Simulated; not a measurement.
# Li3VO4 (Pmn2_1): the host for defect calculations, part 2 of 3

Aim: the runs on the perfect crystal Li3VO4 (Pmn2_1) that a defect calculation needs first.

Plane-wave PAW DFT, LDA; single point of the host's primitive cell on a dense mesh (the session's first sound run).

So far: The structure; Primitive cell on a dense mesh; Self-consistent run.

### 4. Defect free supercell relaxed from its symmetric sites

This cell, the one that will hold the defects, is built from the relaxed host. Its coarser k-points can move the atoms a little, so it is relaxed from the symmetric sites, as the reference for the test of stability.

This step: plane-wave PAW DFT, LDA; relaxation of the defect-free supercell from its symmetric sites.

Contents of pristine.symmetric/input.yaml:

```yaml
crystal:
  lattice:
    - [-6.1884963874, 5.3281040998, 4.8145778224]
    - [6.1884963874, -5.3281040998, 4.8145778224]
    - [6.1884963874, 5.3281040998, -4.8145778224]
  atoms:
    - { symbol: Li, position: [0.3390208101, 0.1291448811, 0.4573009306] }
    - { symbol: Li, position: [0.3390208101, 0.6291448811, 0.9573009306] }
    - { symbol: Li, position: [0.8390208101, 0.1291448811, 0.9573009306] }
    - { symbol: Li, position: [0.8390208101, 0.6291448811, 0.4573009306] }
    - { symbol: Li, position: [0.4218439505, 0.3817198795, 0.2926990694] }
    - { symbol: Li, position: [0.4218439505, 0.8817198795, 0.7926990694] }
    - { symbol: Li, position: [0.9218439505, 0.3817198795, 0.7926990694] }
    - { symbol: Li, position: [0.9218439505, 0.8817198795, 0.2926990694] }
    - { symbol: Li, position: [0.4218439505, 0.1291448811, 0.040124071] }
    - { symbol: Li, position: [0.4218439505, 0.6291448811, 0.540124071] }
    - { symbol: Li, position: [0.9218439505, 0.1291448811, 0.540124071] }
    - { symbol: Li, position: [0.9218439505, 0.6291448811, 0.040124071] }
    - { symbol: Li, position: [0.3390208101, 0.3817198795, 0.709875929] }
    - { symbol: Li, position: [0.3390208101, 0.8817198795, 0.209875929] }
    - { symbol: Li, position: [0.8390208101, 0.3817198795, 0.209875929] }
    - { symbol: Li, position: [0.8390208101, 0.8817198795, 0.709875929] }
    - { symbol: Li, position: [0.090324451, 0.2556451898, 0.3346792611] }
    - { symbol: Li, position: [0.090324451, 0.7556451898, 0.8346792611] }
    - { symbol: Li, position: [0.590324451, 0.2556451898, 0.8346792611] }
    - { symbol: Li, position: [0.590324451, 0.7556451898, 0.3346792611] }
    - { symbol: Li, position: [0.1709659287, 0.2556451898, 0.9153207389] }
    - { symbol: Li, position: [0.1709659287, 0.7556451898, 0.4153207389] }
    - { symbol: Li, position: [0.6709659287, 0.2556451898, 0.4153207389] }
    - { symbol: Li, position: [0.6709659287, 0.7556451898, 0.9153207389] }
    - { symbol: V, position: [0.0852151253, 0.0007487809, 0.0844663444] }
    - { symbol: V, position: [0.0852151253, 0.5007487809, 0.5844663444] }
    - { symbol: V, position: [0.5852151253, 0.0007487809, 0.5844663444] }
    - { symbol: V, position: [0.5852151253, 0.5007487809, 0.0844663444] }
    - { symbol: V, position: [0.1662824365, 0.0007487809, 0.6655336556] }
    - { symbol: V, position: [0.1662824365, 0.5007487809, 0.1655336556] }
    - { symbol: V, position: [0.6662824365, 0.0007487809, 0.1655336556] }
    - { symbol: V, position: [0.6662824365, 0.5007487809, 0.6655336556] }
    - { symbol: O, position: [0.2160080819, 0.1691663873, 0.2739081917] }
    - { symbol: O, position: [0.2160080819, 0.6691663873, 0.7739081917] }
    - { symbol: O, position: [0.7160080819, 0.1691663873, 0.7739081917] }
    - { symbol: O, position: [0.7160080819, 0.6691663873, 0.2739081917] }
    - { symbol: O, position: [0.4099699369, 0.3243598766, 0.0856100603] }
    - { symbol: O, position: [0.4099699369, 0.8243598766, 0.5856100603] }
    - { symbol: O, position: [0.9099699369, 0.3243598766, 0.5856100603] }
    - { symbol: O, position: [0.9099699369, 0.8243598766, 0.0856100603] }
    - { symbol: O, position: [0.2160080819, 0.4420998901, 0.5468416946] }
    - { symbol: O, position: [0.2160080819, 0.9420998901, 0.0468416946] }
    - { symbol: O, position: [0.7160080819, 0.4420998901, 0.0468416946] }
    - { symbol: O, position: [0.7160080819, 0.9420998901, 0.5468416946] }
    - { symbol: O, position: [0.1452581956, 0.4420998901, 0.9760918083] }
    - { symbol: O, position: [0.1452581956, 0.9420998901, 0.4760918083] }
    - { symbol: O, position: [0.6452581956, 0.4420998901, 0.4760918083] }
    - { symbol: O, position: [0.6452581956, 0.9420998901, 0.9760918083] }
    - { symbol: O, position: [0.1452581956, 0.1691663873, 0.7031583054] }
    - { symbol: O, position: [0.1452581956, 0.6691663873, 0.2031583054] }
    - { symbol: O, position: [0.6452581956, 0.1691663873, 0.2031583054] }
    - { symbol: O, position: [0.6452581956, 0.6691663873, 0.7031583054] }
    - { symbol: O, position: [0.3726574072, 0.0550131146, 0.8176442926] }
    - { symbol: O, position: [0.3726574072, 0.5550131146, 0.3176442926] }
    - { symbol: O, position: [0.8726574072, 0.0550131146, 0.3176442926] }
    - { symbol: O, position: [0.8726574072, 0.5550131146, 0.8176442926] }
    - { symbol: O, position: [0.487368822, 0.0550131146, 0.4323557074] }
    - { symbol: O, position: [0.487368822, 0.5550131146, 0.9323557074] }
    - { symbol: O, position: [0.987368822, 0.0550131146, 0.9323557074] }
    - { symbol: O, position: [0.987368822, 0.5550131146, 0.4323557074] }
    - { symbol: O, position: [0.4887498163, 0.3243598766, 0.6643899397] }
    - { symbol: O, position: [0.4887498163, 0.8243598766, 0.1643899397] }
    - { symbol: O, position: [0.9887498163, 0.3243598766, 0.1643899397] }
    - { symbol: O, position: [0.9887498163, 0.8243598766, 0.6643899397] }
basis:
  ecutwfc: 700
  xc_grid: 2
hamiltonian:
  xc: lda
kpoints:
  mp_grid: { grid: [1, 1, 1] }
scf:
  occupations: { method: fermi_dirac, width: 0.01 }
  max_iter: 80
output:
  forces: true
relax:
  f_tol: 0.01
  max_steps: 60
  escape_saddle: false
checkpoint:
  write: "../pristine.symmetric.run"
  compress: false
  write_wavefunctions: false
  write_every: 100000
```

On the command line:

```sh
$ dft run input.yaml --threads 4 --pin off --max-ram 7536MiB --backend cpu --events-out ev --progress --plain --runs-dir out
```

Numbers of over 12 decimals in the logs are rounded to 6 here.

The log of the run:

```text
[... repeated set-up lines and file paths are left out, and long positions are rounded to six places ...]
[...]
Crystal: 64 atoms, lattice volume = 635.003 Å³
Basis set: ecut = 700 eV, 26733 PW (Γ), exchange–correlation on 180×180×180 points (8 copies of the dense FFT grid, shifted against one another)
Bands: 248, of which v1, the nominal top of the filled ones, is band 184 counted from 1 (183 counted from 0)
Symmetry: 16 space group operations
[...]
k-points: 1
[...]
SCF iter   1: F=—  HF=-45566.631443 eV  |F-HF|=—  |Δ(HF+E_count)|=         —  Δρ=1.59e-2  dr2=1.42e0  ethr=1.77e-3  ⟨swp⟩=6.0  Hψ=833  notcnv=0  defer=30
[...]
SCF iter   8: F=-45566.165919 eV  HF=-45566.165919 eV  |F-HF|=5.82e-8  |Δ(HF+E_count)|=   6.49e-6  Δρ=9.91e-6  dr2=9.21e-7  ethr=6.79e-10  ⟨swp⟩=3.0  Hψ=620  notcnv=0
SCF 1 converged in 8 iterations: F = -45566.165919 eV  dr2 = 9.21e-7
[...]
relax step   1: F+E_penalty+E_count = -45566.16591928 eV  Δ(F+E_penalty+E_count) = +0.000e0 eV  max|allowed force component| = 3.593e-2 eV/Å  Δτ_max = 0.0000 Å  (8 SCF iters, dr2 threshold 2.50e-6 eV, accepted)
[... the SCF cycles and remarks between the steps are left out from here to the last step ...]
relax step   2: F+E_penalty+E_count = -45566.16618038 eV  Δ(F+E_penalty+E_count) = -2.611e-4 eV  max|allowed force component| = 1.822e-2 eV/Å  Δτ_max = 0.0006 Å  (6 SCF iters, accepted)
SCF iter   1: F=—  HF=-45566.165411 eV  |F-HF|=—  |Δ(HF+E_count)|=         —  Δρ=9.10e-5  dr2=5.23e-5  ethr=9.91e-8  ⟨swp⟩=2.0  Hψ=429  notcnv=0  defer=48
[...]
SCF iter   6: F=-45566.166279 eV  HF=-45566.166279 eV  |F-HF|=1.83e-9  |Δ(HF+E_count)|=   2.34e-8  Δρ=1.35e-6  dr2=1.03e-8  ethr=2.72e-11  ⟨swp⟩=3.0  Hψ=600  notcnv=0
SCF 3 converged in 6 iterations: F = -45566.166279 eV  dr2 = 1.03e-8
relax step   3: F+E_penalty+E_count = -45566.16627902 eV  Δ(F+E_penalty+E_count) = -9.863e-5 eV  max|allowed force component| = 2.110e-3 eV/Å  Δτ_max = 0.0005 Å  (6 SCF iters, accepted)
SCF converged after 6 iterations
Free energy (F): -45566.166279 eV
[...]
Internal energy: -45566.166279 eV  (E = F + TS)
E sigma→0 (E₀):  -45566.166279 eV
Fermi energy:    5.324671 eV
[...]
--- Forces (eV/Å), atoms counted from 1 ---
  atom   1  Li    -0.00059240     0.00003439    -0.00210935
  atom   2  Li    -0.00059240     0.00003439    -0.00210935
  atom   3  Li    -0.00059240     0.00003439    -0.00210935
  atom   4  Li    -0.00059240     0.00003439    -0.00210935
  atom   5  Li     0.00059240    -0.00003439    -0.00210935
  atom   6  Li     0.00059240    -0.00003439    -0.00210935
  atom   7  Li     0.00059240    -0.00003439    -0.00210935
  atom   8  Li     0.00059240    -0.00003439    -0.00210935
  atom   9  Li    -0.00059240    -0.00003439    -0.00210935
  atom  10  Li    -0.00059240    -0.00003439    -0.00210935
  atom  11  Li    -0.00059240    -0.00003439    -0.00210935
  atom  12  Li    -0.00059240    -0.00003439    -0.00210935
  atom  13  Li     0.00059240     0.00003439    -0.00210935
  atom  14  Li     0.00059240     0.00003439    -0.00210935
  atom  15  Li     0.00059240     0.00003439    -0.00210935
  atom  16  Li     0.00059240     0.00003439    -0.00210935
  atom  17  Li    -0.00000000     0.00056484     0.00017906
  atom  18  Li    -0.00000000     0.00056484     0.00017906
  atom  19  Li     0.00000000     0.00056484     0.00017906
  atom  20  Li    -0.00000000     0.00056484     0.00017906
  atom  21  Li    -0.00000000    -0.00056484     0.00017906
  atom  22  Li    -0.00000000    -0.00056484     0.00017906
  atom  23  Li    -0.00000000    -0.00056484     0.00017906
  atom  24  Li    -0.00000000    -0.00056484     0.00017906
  atom  25  V      0.00000000    -0.00091193    -0.00033243
  atom  26  V      0.00000000    -0.00091193    -0.00033243
  atom  27  V     -0.00000000    -0.00091193    -0.00033243
  atom  28  V     -0.00000000    -0.00091193    -0.00033243
  atom  29  V     -0.00000000     0.00091193    -0.00033243
  atom  30  V      0.00000000     0.00091193    -0.00033243
  atom  31  V      0.00000000     0.00091193    -0.00033243
  atom  32  V      0.00000000     0.00091193    -0.00033243
  atom  33  O      0.00120683     0.00025253     0.00165436
  atom  34  O      0.00120683     0.00025253     0.00165436
  atom  35  O      0.00120683     0.00025253     0.00165436
  atom  36  O      0.00120683     0.00025253     0.00165436
  atom  37  O      0.00000000     0.00019721     0.00112626
  atom  38  O     -0.00000000     0.00019721     0.00112626
  atom  39  O      0.00000000     0.00019721     0.00112626
  atom  40  O      0.00000000     0.00019721     0.00112626
[...]
atom  53  O      0.00000000     0.00063068    -0.00006155
  atom  54  O      0.00000000     0.00063068    -0.00006155
  atom  55  O     -0.00000000     0.00063068    -0.00006155
  atom  56  O     -0.00000000     0.00063068    -0.00006155
  atom  57  O      0.00000000    -0.00063068    -0.00006155
  atom  58  O      0.00000000    -0.00063068    -0.00006155
  atom  59  O     -0.00000000    -0.00063068    -0.00006155
  atom  60  O     -0.00000000    -0.00063068    -0.00006155
  atom  61  O      0.00000000    -0.00019721     0.00112626
  atom  62  O      0.00000000    -0.00019721     0.00112626
  atom  63  O      0.00000000    -0.00019721     0.00112626
  atom  64  O     -0.00000000    -0.00019721     0.00112626
  max |Σ_I F_I| component: 1.08e-5 eV/Å
--- Relaxed structure (3 steps of the walk, 3 accepted, 0 SCFs on fresh bases) ---
  F+E_penalty+E_count = -45566.16627902 eV   max|allowed force component| = 2.110e-3 eV/Å
  atoms:
    - { symbol: Li, position: [0.338935, 0.129085, 0.457215] }
    - { symbol: Li, position: [0.338935, 0.629085, 0.957215] }
    - { symbol: Li, position: [0.838935, 0.129085, 0.957215] }
    - { symbol: Li, position: [0.838935, 0.629085, 0.457215] }
    - { symbol: Li, position: [0.421870, 0.381721, 0.292785] }
    - { symbol: Li, position: [0.421870, 0.881721, 0.792785] }
    - { symbol: Li, position: [0.921870, 0.381721, 0.792785] }
    - { symbol: Li, position: [0.921870, 0.881721, 0.292785] }
    - { symbol: Li, position: [0.421870, 0.129085, 0.040150] }
    - { symbol: Li, position: [0.421870, 0.629085, 0.540150] }
    - { symbol: Li, position: [0.921870, 0.129085, 0.540150] }
    - { symbol: Li, position: [0.921870, 0.629085, 0.040150] }
    - { symbol: Li, position: [0.338935, 0.381721, 0.709850] }
    - { symbol: Li, position: [0.338935, 0.881721, 0.209850] }
    - { symbol: Li, position: [0.838935, 0.381721, 0.209850] }
    - { symbol: Li, position: [0.838935, 0.881721, 0.709850] }
    - { symbol: Li, position: [0.090362, 0.255682, 0.334680] }
    - { symbol: Li, position: [0.090362, 0.755682, 0.834680] }
    - { symbol: Li, position: [0.590362, 0.255682, 0.834680] }
    - { symbol: Li, position: [0.590362, 0.755682, 0.334680] }
    - { symbol: Li, position: [0.171002, 0.255682, 0.915320] }
    - { symbol: Li, position: [0.171002, 0.755682, 0.415320] }
    - { symbol: Li, position: [0.671002, 0.255682, 0.415320] }
    - { symbol: Li, position: [0.671002, 0.755682, 0.915320] }
    - { symbol: V, position: [0.085159, 0.000660, 0.084500] }
    - { symbol: V, position: [0.085159, 0.500660, 0.584500] }
    - { symbol: V, position: [0.585159, 0.000660, 0.584500] }
    - { symbol: V, position: [0.585159, 0.500660, 0.084500] }
    - { symbol: V, position: [0.166160, 0.000660, 0.665500] }
    - { symbol: V, position: [0.166160, 0.500660, 0.165500] }
    - { symbol: V, position: [0.666160, 0.000660, 0.165500] }
    - { symbol: V, position: [0.666160, 0.500660, 0.665500] }
    - { symbol: O, position: [0.215988, 0.169214, 0.273811] }
    - { symbol: O, position: [0.215988, 0.669214, 0.773811] }
    - { symbol: O, position: [0.715988, 0.169214, 0.773811] }
    - { symbol: O, position: [0.715988, 0.669214, 0.273811] }
    - { symbol: O, position: [0.410005, 0.324379, 0.085626] }
    - { symbol: O, position: [0.410005, 0.824379, 0.585626] }
    - { symbol: O, position: [0.910005, 0.324379, 0.585626] }
    - { symbol: O, position: [0.910005, 0.824379, 0.085626] }
    - { symbol: O, position: [0.215988, 0.442177, 0.546774] }
    - { symbol: O, position: [0.215988, 0.942177, 0.046774] }
    - { symbol: O, position: [0.715988, 0.442177, 0.046774] }
    - { symbol: O, position: [0.715988, 0.942177, 0.546774] }
    - { symbol: O, position: [0.145402, 0.442177, 0.976189] }
    - { symbol: O, position: [0.145402, 0.942177, 0.476189] }
    - { symbol: O, position: [0.645402, 0.442177, 0.476189] }
    - { symbol: O, position: [0.645402, 0.942177, 0.976189] }
    - { symbol: O, position: [0.145402, 0.169214, 0.703226] }
    - { symbol: O, position: [0.145402, 0.669214, 0.203226] }
    - { symbol: O, position: [0.645402, 0.169214, 0.203226] }
    - { symbol: O, position: [0.645402, 0.669214, 0.703226] }
    - { symbol: O, position: [0.372574, 0.054981, 0.817593] }
    - { symbol: O, position: [0.372574, 0.554981, 0.317593] }
    - { symbol: O, position: [0.872574, 0.054981, 0.317593] }
    - { symbol: O, position: [0.872574, 0.554981, 0.817593] }
    - { symbol: O, position: [0.487388, 0.054981, 0.432407] }
    - { symbol: O, position: [0.487388, 0.554981, 0.932407] }
    - { symbol: O, position: [0.987388, 0.054981, 0.932407] }
    - { symbol: O, position: [0.987388, 0.554981, 0.432407] }
    - { symbol: O, position: [0.488752, 0.324379, 0.664374] }
    - { symbol: O, position: [0.488752, 0.824379, 0.164374] }
    - { symbol: O, position: [0.988752, 0.324379, 0.164374] }
    - { symbol: O, position: [0.988752, 0.824379, 0.664374] }
```

Wall time 5.6 s (4 threads of AMD EPYC 9R45, shared host); peak memory 1.5 GiB.

No atom moved by 0.005 Å in the relaxation.

(Continued in part 3 of 3.)

[Logs are printed without paths, hosts, clocks, repeated set-up lines and the standing remarks that a program may print on its own settings, such as how far it seeks lower states.]

[Hosts, paths, dates, database ids (printed as entryN), source tags and the programs' standing remarks are cut or masked in the printed files.]

[Runs of the host that timed out are not shown.]

[For some hosts the program warned that the k-mesh of the response run may be too coarse for force constants and the static dielectric constant; such warnings are not always shown.]
